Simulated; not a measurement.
# Charge state 0 of Nb_Al in AlN (P6_3mc)

Aim: the structure, spin and electronic states of Nb_Al in AlN (P6_3mc) with charge 0. The model is a cell of 72 host atoms with 1 Al taken out and 1 Nb put in.

Method: plane-wave PAW DFT, r2SCAN; relaxation and single points of a defect supercell.

### Step 1. Starting point

The cell holds 72 atoms: 35 Al, 36 N and 1 Nb. Cell: a = 9.320 Å, b = 9.320 Å, c = 9.956 Å, α = 90.0°, β = 90.0°, γ = 120.0°. It derives from AlN (space group P6_3mc). Nearest the centre at fractional (0.444, 0.556, 0.500): Nb34 at 0.00 Å, N11 at 1.89 Å, N43 at 1.89 Å, N35 at 1.89 Å, N40 at 1.90 Å, Al9 at 3.07 Å, Al13 at 3.07 Å, Al41 at 3.07 Å.

Structure file:

```xyz
72
Lattice="9.3196 0.0000 0.0000 -4.6598 8.0710 0.0000 0.0000 0.0000 9.9565" Properties=species:S:1:pos:R:3 pbc="T T T"
Al    1.5533    0.8968    2.4852
Al    0.0000    1.7936    4.9743
N     1.5533    0.8968    4.3848
N     0.0000    1.7936    1.8957
Al    1.5533    0.8968    7.4634
Al    0.0000    1.7936    9.9525
N     1.5533    0.8968    9.3631
N     0.0000    1.7936    6.8739
Al    0.0000    3.5871    2.4852
Al   -1.5533    4.4839    4.9743
N     0.0000    3.5871    4.3848
N    -1.5533    4.4839    1.8957
Al    0.0000    3.5871    7.4634
Al   -1.5533    4.4839    9.9525
N     0.0000    3.5871    9.3631
N    -1.5533    4.4839    6.8739
Al   -1.5533    6.2774    2.4852
Al   -3.1065    7.1742    4.9743
N    -1.5533    6.2774    4.3848
N    -3.1065    7.1742    1.8957
Al   -1.5533    6.2774    7.4634
Al   -3.1065    7.1742    9.9525
N    -1.5533    6.2774    9.3631
N    -3.1065    7.1742    6.8739
Al    4.6598    0.8968    2.4852
Al    3.1065    1.7936    4.9743
N     4.6598    0.8968    4.3848
N     3.1065    1.7936    1.8957
Al    4.6598    0.8968    7.4634
Al    3.1065    1.7936    9.9525
N     4.6598    0.8968    9.3631
N     3.1065    1.7936    6.8739
Al    3.1065    3.5871    2.4852
Nb    1.5533    4.4839    4.9743
N     3.1065    3.5871    4.3848
N     1.5533    4.4839    1.8957
Al    3.1065    3.5871    7.4634
Al    1.5533    4.4839    9.9525
N     3.1065    3.5871    9.3631
N     1.5533    4.4839    6.8739
Al    1.5533    6.2774    2.4852
Al    0.0000    7.1742    4.9743
N     1.5533    6.2774    4.3848
N     0.0000    7.1742    1.8957
Al    1.5533    6.2774    7.4634
Al    0.0000    7.1742    9.9525
N     1.5533    6.2774    9.3631
N     0.0000    7.1742    6.8739
Al    7.7663    0.8968    2.4852
Al    6.2130    1.7936    4.9743
N     7.7663    0.8968    4.3848
N     6.2130    1.7936    1.8957
Al    7.7663    0.8968    7.4634
Al    6.2130    1.7936    9.9525
N     7.7663    0.8968    9.3631
N     6.2130    1.7936    6.8739
Al    6.2130    3.5871    2.4852
Al    4.6598    4.4839    4.9743
N     6.2130    3.5871    4.3848
N     4.6598    4.4839    1.8957
Al    6.2130    3.5871    7.4634
Al    4.6598    4.4839    9.9525
N     6.2130    3.5871    9.3631
N     4.6598    4.4839    6.8739
Al    4.6598    6.2774    2.4852
Al    3.1065    7.1742    4.9743
N     4.6598    6.2774    4.3848
N     3.1065    7.1742    1.8957
Al    4.6598    6.2774    7.4634
Al    3.1065    7.1742    9.9525
N     4.6598    6.2774    9.3631
N     3.1065    7.1742    6.8739
```

The host's dielectric constants go in as inputs: (4.49, 4.49, 4.72) for the electrons alone, (8.15, 8.15, 9.65) with the ions, computed on the host (DFPT, PBEsol, on the r2SCAN cell), and a cell off the functional's own equilibrium shifts the ionic part.

The cell's shortest repeat is 9.3 Å.

### Step 2. Relaxing the atoms, r2SCAN

Random displacements of about 0.05 Å break the site symmetry at the start, so that the relaxation can reach a distorted minimum if there is one. Forces are taken at one point at (¼, ¼, ¼).

Input file q0.relax/input.yaml:

```yaml
crystal:
  lattice:
    - [9.31956554, 9.0e-08, 0.0]
    - [-4.65978284, 8.07098046, 0.0]
    - [0.0, 0.0, 9.95647772]
  atoms:
    - { symbol: Al, position: [0.22222222, 0.11111111, 0.24960167] }
    - { symbol: Al, position: [0.11111111, 0.22222222, 0.49960167] }
    - { symbol: "N", position: [0.22222222, 0.11111111, 0.44039833] }
    - { symbol: "N", position: [0.11111111, 0.22222222, 0.19039833] }
    - { symbol: Al, position: [0.22222222, 0.11111111, 0.74960167] }
    - { symbol: Al, position: [0.11111111, 0.22222222, 0.99960167] }
    - { symbol: "N", position: [0.22222222, 0.11111111, 0.94039833] }
    - { symbol: "N", position: [0.11111111, 0.22222222, 0.69039833] }
    - { symbol: Al, position: [0.22222222, 0.44444444, 0.24960167] }
    - { symbol: Al, position: [0.11111111, 0.55555556, 0.49960167] }
    - { symbol: "N", position: [0.22222222, 0.44444444, 0.44039833] }
    - { symbol: "N", position: [0.11111111, 0.55555556, 0.19039833] }
    - { symbol: Al, position: [0.22222222, 0.44444444, 0.74960167] }
    - { symbol: Al, position: [0.11111111, 0.55555556, 0.99960167] }
    - { symbol: "N", position: [0.22222222, 0.44444444, 0.94039833] }
    - { symbol: "N", position: [0.11111111, 0.55555556, 0.69039833] }
    - { symbol: Al, position: [0.22222222, 0.77777778, 0.24960167] }
    - { symbol: Al, position: [0.11111111, 0.88888889, 0.49960167] }
    - { symbol: "N", position: [0.22222222, 0.77777778, 0.44039833] }
    - { symbol: "N", position: [0.11111111, 0.88888889, 0.19039833] }
    - { symbol: Al, position: [0.22222222, 0.77777778, 0.74960167] }
    - { symbol: Al, position: [0.11111111, 0.88888889, 0.99960167] }
    - { symbol: "N", position: [0.22222222, 0.77777778, 0.94039833] }
    - { symbol: "N", position: [0.11111111, 0.88888889, 0.69039833] }
    - { symbol: Al, position: [0.55555556, 0.11111111, 0.24960167] }
    - { symbol: Al, position: [0.44444444, 0.22222222, 0.49960167] }
    - { symbol: "N", position: [0.55555556, 0.11111111, 0.44039833] }
    - { symbol: "N", position: [0.44444444, 0.22222222, 0.19039833] }
    - { symbol: Al, position: [0.55555556, 0.11111111, 0.74960167] }
    - { symbol: Al, position: [0.44444444, 0.22222222, 0.99960167] }
    - { symbol: "N", position: [0.55555556, 0.11111111, 0.94039833] }
    - { symbol: "N", position: [0.44444444, 0.22222222, 0.69039833] }
    - { symbol: Al, position: [0.55555556, 0.44444444, 0.24960167] }
    - { symbol: Nb, position: [0.44444444, 0.55555556, 0.49960167] }
    - { symbol: "N", position: [0.55555556, 0.44444444, 0.44039833] }
    - { symbol: "N", position: [0.44444444, 0.55555556, 0.19039833] }
    - { symbol: Al, position: [0.55555556, 0.44444444, 0.74960167] }
    - { symbol: Al, position: [0.44444444, 0.55555556, 0.99960167] }
    - { symbol: "N", position: [0.55555556, 0.44444444, 0.94039833] }
    - { symbol: "N", position: [0.44444444, 0.55555556, 0.69039833] }
    - { symbol: Al, position: [0.55555556, 0.77777778, 0.24960167] }
    - { symbol: Al, position: [0.44444444, 0.88888889, 0.49960167] }
    - { symbol: "N", position: [0.55555556, 0.77777778, 0.44039833] }
    - { symbol: "N", position: [0.44444444, 0.88888889, 0.19039833] }
    - { symbol: Al, position: [0.55555556, 0.77777778, 0.74960167] }
    - { symbol: Al, position: [0.44444444, 0.88888889, 0.99960167] }
    - { symbol: "N", position: [0.55555556, 0.77777778, 0.94039833] }
    - { symbol: "N", position: [0.44444444, 0.88888889, 0.69039833] }
    - { symbol: Al, position: [0.88888889, 0.11111111, 0.24960167] }
    - { symbol: Al, position: [0.77777778, 0.22222222, 0.49960167] }
    - { symbol: "N", position: [0.88888889, 0.11111111, 0.44039833] }
    - { symbol: "N", position: [0.77777778, 0.22222222, 0.19039833] }
    - { symbol: Al, position: [0.88888889, 0.11111111, 0.74960167] }
    - { symbol: Al, position: [0.77777778, 0.22222222, 0.99960167] }
    - { symbol: "N", position: [0.88888889, 0.11111111, 0.94039833] }
    - { symbol: "N", position: [0.77777778, 0.22222222, 0.69039833] }
    - { symbol: Al, position: [0.88888889, 0.44444444, 0.24960167] }
    - { symbol: Al, position: [0.77777778, 0.55555556, 0.49960167] }
    - { symbol: "N", position: [0.88888889, 0.44444444, 0.44039833] }
    - { symbol: "N", position: [0.77777778, 0.55555556, 0.19039833] }
    - { symbol: Al, position: [0.88888889, 0.44444444, 0.74960167] }
    - { symbol: Al, position: [0.77777778, 0.55555556, 0.99960167] }
    - { symbol: "N", position: [0.88888889, 0.44444444, 0.94039833] }
    - { symbol: "N", position: [0.77777778, 0.55555556, 0.69039833] }
    - { symbol: Al, position: [0.88888889, 0.77777778, 0.24960167] }
    - { symbol: Al, position: [0.77777778, 0.88888889, 0.49960167] }
    - { symbol: "N", position: [0.88888889, 0.77777778, 0.44039833] }
    - { symbol: "N", position: [0.77777778, 0.88888889, 0.19039833] }
    - { symbol: Al, position: [0.88888889, 0.77777778, 0.74960167] }
    - { symbol: Al, position: [0.77777778, 0.88888889, 0.99960167] }
    - { symbol: "N", position: [0.88888889, 0.77777778, 0.94039833] }
    - { symbol: "N", position: [0.77777778, 0.88888889, 0.69039833] }
  host:
    repeats: [3, 3, 2]
    atoms:
      - { symbol: Al, position: [0.66666667, 0.33333333, 0.49920333] }
      - { symbol: Al, position: [0.33333333, 0.66666667, 0.99920333] }
      - { symbol: "N", position: [0.66666667, 0.33333333, 0.88079667] }
      - { symbol: "N", position: [0.33333333, 0.66666667, 0.38079667] }
basis:
  ecutwfc: 500
  xc_grid: 2
hamiltonian:
  xc: r2scan
  pseudopotentials: { kind: paw, paw: { folder: soft_1 } }
kpoints:
  mp_grid: { grid: [1, 1, 1], shift: [0.25, 0.25, 0.25] }
scf:
  occupations: { method: fixed }
  max_iter: 60
output:
  forces: true
  charged_corrections:
    epsilon: [4.49, 4.49, 4.72]
    static_epsilon: [8.15, 8.15, 9.65]
    defect_position: [0.444444, 0.555556, 0.499602]
relax:
  f_tol: 0.02
  max_steps: 80
  random_displacement: { amplitude: 0.05, seed: 2958 }
checkpoint:
  write: "../q0.relax.run"
  compress: false
  write_wavefunctions: true
  write_every: 100000
```

Run with:

```bash
$ dft run input.yaml --threads 4 --pin off --max-ram 15073MiB --backend cpu --events-out ev --progress --plain --runs-dir out
```

Numbers of over 12 decimals in the logs are rounded to 6 here.

Output:

```text
[... repeated set-up lines and file paths are left out, and long positions are rounded to six places ...]
Engine: dft, x86_64-unknown-linux-gnu
Pseudopotentials: kind: paw
Pseudopotential: Al, paw, valence charge 3, recommended cutoff 500 eV (meta_gga), soft_1/Al.paw
Pseudopotential: N, paw, valence charge 5, recommended cutoff 500 eV (meta_gga), soft_1/N.paw
Pseudopotential: Nb, paw, valence charge 13, recommended cutoff 500 eV (meta_gga), soft_1/Nb.paw
Functional definition: r2SCAN
  parameter k0 = 0.174
  parameter k1 = 0.065
  parameter a1 = 4.9479
  exchange = r2scan_x(k0 = k0, k1 = k1, a1 = a1)
  correlation = r2scan_c
Crystal: 72 atoms, lattice volume = 748.907 Å³
Basis set: ecut = 500 eV, 18913 PW (Γ), exchange–correlation on 144×144×150 points (8 copies of the dense FFT grid, shifted against one another)
Bands: 221, of which v1, the nominal top of the filled ones, is band 149 counted from 1 (148 counted from 0)
Symmetry: 1 space group operations
k-points: 1
Non-local potential: Al, projectors of the file, l = 0: 2, l = 1: 2, l = 2: 1
Non-local potential: N, projectors of the file, l = 0: 2, l = 1: 2, l = 2: 1
Non-local potential: Nb, projectors of the file, l = 0: 3, l = 1: 2, l = 2: 2, l = 3: 1
PAW form: soft (Blöchl's): semilocal exchange-correlation on the pseudo side does not see the compensation charge
PAW frozen core: Al, regenerated for the run's functional (the file was generated under x = pbe(κ = 0.804, μ = 0.219515), c = pbe(β = 0.066725))
PAW frozen core: N, regenerated for the run's functional (the file was generated under x = pbe(κ = 0.804, μ = 0.219515), c = pbe(β = 0.066725))
PAW frozen core: Nb, regenerated for the run's functional (the file was generated under x = pbe(κ = 0.804, μ = 0.219515), c = pbe(β = 0.066725))
PAW one-centre angular grid: Al, 302 points (default); XC on 160 Gauss nodes
PAW one-centre angular grid: N, 302 points (default); XC on 160 Gauss nodes
PAW one-centre angular grid: Nb, 590 points (default); XC on 160 Gauss nodes
Initial density: superposition of atomic densities (chi_scale 0.1, normalization cell, long waves kept (reshape's long-wave potential 0.26 eV rms))
Initial wavefunctions: pseudopotential atomic-orbital guess
Functional: x = r2scan, c = r2scan; τ floored in thin density (d = 2e-4 eV/Å³)
SCF iter   1: F=—  HF=-37477.742926 eV  |F-HF|=—  |Δ(HF+E_count)|=         —  Δρ=1.35e-1  dr2=1.71e2  dr2_τ=1.98e1  ethr=3.10e-3  ⟨swp⟩=4.0  Hψ=715  notcnv=0  defer=68
preconditioner: auto → Resta (q_TF=auto, 2.340 Å⁻¹)  ε∞=3.4  [insulator: Δε(μ)=0.035 eV  Ē_g=14.996 eV  n_scr=162 (ndim 8)  ℏωp=23.1 eV  f_vac=0.000  ε∞_Penn≈3.4]
SCF iter   2: F=—  HF=-37436.162373 eV  |F-HF|=—  |Δ(HF+E_count)|=    4.16e1  Δρ=5.03e-2  dr2=1.35e1  dr2_τ=3.85e0  ethr=3.10e-3  ⟨swp⟩=4.0  Hψ=537  notcnv=0  defer=68
SCF iter   3: F=—  HF=-37439.971949 eV  |F-HF|=—  |Δ(HF+E_count)|=    3.81e0  Δρ=2.78e-2  dr2=3.88e0  dr2_τ=3.80e-1  ethr=3.10e-3  ⟨swp⟩=3.0  Hψ=314  notcnv=0  defer=70
SCF iter   4: F=—  HF=-37440.121456 eV  |F-HF|=—  |Δ(HF+E_count)|=   1.50e-1  Δρ=1.81e-2  dr2=1.91e0  dr2_τ=2.43e-1  ethr=1.30e-3  ⟨swp⟩=2.0  Hψ=381  notcnv=0  defer=69
SCF iter   5: F=—  HF=-37440.195448 eV  |F-HF|=—  |Δ(HF+E_count)|=   7.40e-2  Δρ=1.07e-2  dr2=5.16e-1  dr2_τ=3.81e-2  ethr=6.39e-4  ⟨swp⟩=3.0  Hψ=310  notcnv=0  defer=70
SCF iter   6: F=—  HF=-37440.174010 eV  |F-HF|=—  |Δ(HF+E_count)|=   2.14e-2  Δρ=7.24e-3  dr2=3.53e-1  dr2_τ=1.48e-2  ethr=1.73e-4  ⟨swp⟩=2.0  Hψ=379  notcnv=0  defer=70
SCF iter   7: F=—  HF=-37440.141993 eV  |F-HF|=—  |Δ(HF+E_count)|=   3.20e-2  Δρ=5.54e-3  dr2=1.43e-1  dr2_τ=7.11e-3  ethr=1.19e-4  ⟨swp⟩=3.0  Hψ=308  notcnv=0  defer=70
SCF iter   8: F=—  HF=-37440.141522 eV  |F-HF|=—  |Δ(HF+E_count)|=   4.71e-4  Δρ=1.23e-2  dr2=6.95e-1  dr2_τ=5.15e-2  ethr=4.79e-5  ⟨swp⟩=3.0  Hψ=308  notcnv=0  defer=70  recentre
SCF iter   9: F=—  HF=-37440.135778 eV  |F-HF|=—  |Δ(HF+E_count)|=   5.74e-3  Δρ=3.89e-3  dr2=7.19e-2  dr2_τ=1.92e-3  ethr=4.79e-5  ⟨swp⟩=2.0  Hψ=307  notcnv=0  defer=70
SCF iter  10: F=—  HF=-37440.133848 eV  |F-HF|=—  |Δ(HF+E_count)|=   1.93e-3  Δρ=3.31e-3  dr2=5.17e-2  dr2_τ=2.30e-3  ethr=2.41e-5  ⟨swp⟩=2.0  Hψ=158  notcnv=0  defer=69
SCF iter  11: F=—  HF=-37440.133459 eV  |F-HF|=—  |Δ(HF+E_count)|=   3.89e-4  Δρ=2.46e-3  dr2=2.94e-2  dr2_τ=1.67e-3  ethr=1.73e-5  ⟨swp⟩=2.0  Hψ=157  notcnv=0  defer=66
SCF iter  12: F=—  HF=-37440.132431 eV  |F-HF|=—  |Δ(HF+E_count)|=   1.03e-3  Δρ=1.02e-3  dr2=4.86e-3  dr2_τ=2.98e-4  ethr=9.88e-6  ⟨swp⟩=2.0  Hψ=158  notcnv=0  defer=68
SCF iter  13: F=—  HF=-37440.137222 eV  |F-HF|=—  |Δ(HF+E_count)|=   4.79e-3  Δρ=1.34e-2  dr2=8.51e-1  dr2_τ=5.66e-2  ethr=1.63e-6  ⟨swp⟩=2.0  Hψ=372  notcnv=0  defer=70  recentre
SCF iter  14: F=—  HF=-37440.132449 eV  |F-HF|=—  |Δ(HF+E_count)|=   4.77e-3  Δρ=2.11e-3  dr2=2.00e-2  dr2_τ=1.40e-3  ethr=1.63e-6  ⟨swp⟩=3.0  Hψ=309  notcnv=0  defer=70
SCF iter  15: F=—  HF=-37440.131895 eV  |F-HF|=—  |Δ(HF+E_count)|=   5.54e-4  Δρ=7.18e-4  dr2=2.61e-3  dr2_τ=1.61e-4  ethr=1.63e-6  ⟨swp⟩=2.0  Hψ=306  notcnv=0  defer=70
SCF iter  16: F=—  HF=-37440.131890 eV  |F-HF|=—  |Δ(HF+E_count)|=   5.39e-6  Δρ=7.16e-4  dr2=2.34e-3  dr2_τ=1.61e-4  ethr=8.74e-7  ⟨swp⟩=2.0  Hψ=157  notcnv=0  defer=70
SCF iter  17: F=—  HF=-37440.131858 eV  |F-HF|=—  |Δ(HF+E_count)|=   3.18e-5  Δρ=3.68e-4  dr2=6.49e-4  dr2_τ=4.26e-5  ethr=7.84e-7  ⟨swp⟩=1.0  Hψ=156  notcnv=0  defer=70
SCF iter  18: F=—  HF=-37440.131848 eV  |F-HF|=—  |Δ(HF+E_count)|=   1.01e-5  Δρ=2.29e-4  dr2=2.33e-4  dr2_τ=1.62e-5  ethr=2.18e-7  ⟨swp⟩=1.0  Hψ=156  notcnv=0  defer=70
SCF iter  19: F=—  HF=-37440.131845 eV  |F-HF|=—  |Δ(HF+E_count)|=   2.49e-6  Δρ=7.52e-5  dr2=2.63e-5  dr2_τ=1.76e-6  ethr=7.82e-8  ⟨swp⟩=1.0  Hψ=156  notcnv=0  defer=70
SCF iter  20: F=-37440.131842 eV  HF=-37440.131845 eV  |F-HF|=2.39e-6  |Δ(HF+E_count)|=   2.99e-7  Δρ=3.89e-5  dr2=7.08e-6  dr2_τ=4.69e-7  ethr=3.36e-9  ⟨swp⟩=3.0  Hψ=530  notcnv=0
SCF 1 converged in 20 iterations: F = -37440.131842 eV  dr2 = 7.08e-6
  greatest PAW one-centre occupation: 1.001 electrons in one spin orbital (limit 2), on the Nb atom at site 33 (counted from 0), in its partial waves of l = 0
relax step   1: F+E_penalty+E_count = -37440.13184243 eV  Δ(F+E_penalty+E_count) = +0.000e0 eV  max|allowed force component| = 5.181e0 eV/Å  Δτ_max = 0.0000 Å  (20 SCF iters, dr2 threshold 1.00e-5 eV, accepted)
[...]
relax step   2: F+E_penalty+E_count = -37443.70450357 eV  Δ(F+E_penalty+E_count) = -3.573e0 eV  max|allowed force component| = 1.654e0 eV/Å  Δτ_max = 0.1809 Å  (7 SCF iters, dr2 threshold 1.00e-4 eV, accepted)
relax step   3: F+E_penalty+E_count = -37444.41773202 eV  Δ(F+E_penalty+E_count) = -7.132e-1 eV  max|allowed force component| = 2.053e0 eV/Å  Δτ_max = 0.2000 Å  (7 SCF iters, dr2 threshold 1.00e-4 eV, accepted)
relax step   4: F+E_penalty+E_count = -37444.65862705 eV  Δ(F+E_penalty+E_count) = -2.409e-1 eV  max|allowed force component| = 2.601e-1 eV/Å  Δτ_max = 0.1101 Å  (6 SCF iters, dr2 threshold 1.00e-4 eV, accepted)
relax step   5: F+E_penalty+E_count = -37444.67449491 eV  Δ(F+E_penalty+E_count) = -1.587e-2 eV  max|allowed force component| = 4.315e-2 eV/Å  Δτ_max = 0.0185 Å  (5 SCF iters, dr2 threshold 4.23e-6 eV, accepted)
[...]
relax step   6: F+E_penalty+E_count = -37444.67545036 eV  Δ(F+E_penalty+E_count) = -9.555e-4 eV  max|allowed force component| = 1.240e-2 eV/Å  Δτ_max = 0.0035 Å  (6 SCF iters, accepted)
NSCF: frozen V_eff on 1 k-points
the band table was solved once a step of the walk had ended and its energy, with any forces and stress, was formed, with the checks that follow a solve (1221 applications of the Hamiltonian). They found nothing against the state; [...]
iter 1 solved again at ethr=8.31e-12 eV; its pass at ethr=3.10e-3 eV (dr2=2.48e-8 eV) is discarded
SCF iter   1: F=—  HF=-37444.675450 eV  |F-HF|=—  |Δ(HF+E_count)|=         —  Δρ=1.62e-6  dr2=2.46e-8  dr2_τ=4.09e-9  ethr=8.31e-12  ⟨swp⟩=1.0  Hψ=617  notcnv=0
SCF iter   2: F=-37444.675450 eV  HF=-37444.675450 eV  |F-HF|=1.31e-9  |Δ(HF+E_count)|=   1.63e-9  Δρ=6.67e-7  dr2=3.30e-9  dr2_τ=8.35e-10  ethr=8.27e-12  ⟨swp⟩=3.0  Hψ=523  notcnv=0
SCF 7 converged in 2 iterations: F = -37444.675450 eV  dr2 = 3.30e-9
NSCF: frozen V_eff on 1 k-points
the band table was solved once a step of the walk had ended and its energy, with any forces and stress, was formed, with the checks that follow a solve (779 applications of the Hamiltonian). They found nothing against the state; [...]
SCF converged after 2 iterations
Free energy (F): -37444.675450 eV
Harris-Foulkes:  -37444.675450 eV  (|F-HF|=1.31e-9)
Internal energy: -37444.675450 eV  (E = F + TS)
E sigma→0 (E₀):  -37444.675450 eV
Fermi energy:    10.900954 eV
--- Per-component energies (eV) ---
  E_band       = 280.692425
  E_kinetic    = 6038.421182
  E_local      = -8878.140311  (includes V_loc(G=0)·N_el)
  E_nonlocal   = 1658.452498
  E_hartree    = 3332.035016
  E_xc         = -3593.278756
  E_vxc        = -4437.139258  (∫ρ·V_xc dr)
  E_paw        = -24405.244537  (= ΣΔE_a)
  E_vpaw       = -1003.853979  (= ΣTr[D̂ρ^β])
  E_aug_tail   = 0.000400  (compensation charges beyond the density's cutoff)
  E_vtau       = 238.881552  (kinetic-family band-sum trace: ∫τ·v_τ [+ j·A + Jᵃ·Aᵃ] dr)
  E_ewald      = -11593.560395
  E_core_change = -3.360547  (= ΣΔE_core)
  E_smearing   = -0.000000  (= −TS)
  E_closure    = 0.000000  (closes the sum)
  Σ components = -37444.675450   (vs F -37444.675450, Δ=0.00e0)
--- Forces (eV/Å), atoms counted from 1 ---
  atom   1  Al    -0.00076870     0.00324257     0.00611003
  atom   2  Al     0.00374766     0.00496730     0.00619877
  [... 6 atoms left out ...]
  atom   9  Al     0.00116478    -0.00168128     0.00313859
  [... 1 atom left out ...]
  atom  11  N      0.00958695     0.00496099    -0.00025083
  [... 1 atom left out ...]
  atom  13  Al    -0.00019640     0.00253022     0.00346344
  [... 20 atoms left out ...]
  atom  34  Nb    -0.01250267    -0.00256594     0.00207299
  atom  35  N      0.00256048     0.00516440    -0.00811329
  [... 1 atom left out ...]
  atom  37  Al    -0.00490371     0.00274593    -0.00189192
  [... 2 atoms left out ...]
  atom  40  N      0.00369930    -0.00500793     0.00321592
  atom  41  Al    -0.00534620     0.00142101    -0.00147401
  [... 1 atom left out ...]
  atom  43  N      0.00464378    -0.00143393    -0.00199518
  [... 1 atom left out ...]
  atom  45  Al    -0.00144151     0.00068544     0.00149152
  [... 27 atoms left out ...]
  max |Σ_I F_I| component: 7.97e-2 eV/Å
--- Band table (eV) ---
  k-point 0: bands = ["-46.8834", "-23.0360", "-22.1680", "-22.1573", [... 213 left out ...] "18.0207", "18.0409", "18.0954", "18.1293"]
--- Relaxed structure (6 steps of the walk, 6 accepted, 0 SCFs on fresh bases) ---
  F+E_penalty+E_count = -37444.67545036 eV   max|allowed force component| = 1.240e-2 eV/Å
  atoms:
    - { symbol: Al, position: [0.223586, 0.112293, 0.249859] }
    - { symbol: Al, position: [0.109613, 0.223069, 0.502002] }
    [... 6 atoms left out ...]
    - { symbol: Al, position: [0.216015, 0.440857, 0.247363] }
    [... 1 atom left out ...]
    - { symbol: N, position: [0.200952, 0.438702, 0.435212] }
    [... 1 atom left out ...]
    - { symbol: Al, position: [0.226132, 0.445238, 0.749081] }
    [... 20 atoms left out ...]
    - { symbol: Nb, position: [0.453932, 0.545920, 0.466742] }
    - { symbol: N, position: [0.572060, 0.429725, 0.434164] }
    [... 1 atom left out ...]
    - { symbol: Al, position: [0.556195, 0.444989, 0.751701] }
    [... 2 atoms left out ...]
    - { symbol: N, position: [0.446936, 0.554447, 0.692405] }
    - { symbol: Al, position: [0.560297, 0.785034, 0.247882] }
    [... 1 atom left out ...]
    - { symbol: N, position: [0.562745, 0.800083, 0.435715] }
    [... 1 atom left out ...]
    - { symbol: Al, position: [0.556073, 0.775238, 0.748960] }
    [... 27 atoms left out ...]
```

It took 44 s on 4 threads of Intel Xeon 6975P-C (Granite Rapids), shared host; peak memory 1.7 GiB; 2.7 min of CPU time.

[end of part 1 of 2]

[Logs are printed without paths, hosts, clocks, repeated set-up lines and the standing remarks that a program may print on its own settings, such as how far it seeks lower states.]

[Hosts, paths, dates, database ids (printed as entryN), source tags and the programs' standing remarks are cut or masked in the printed files.]

[A defect's name tells the site on which it was built; relaxed atoms can leave that site.]

[For some hosts the program warned that the k-mesh of the response run may be too coarse for force constants and the static dielectric constant; such warnings are not shown here.]
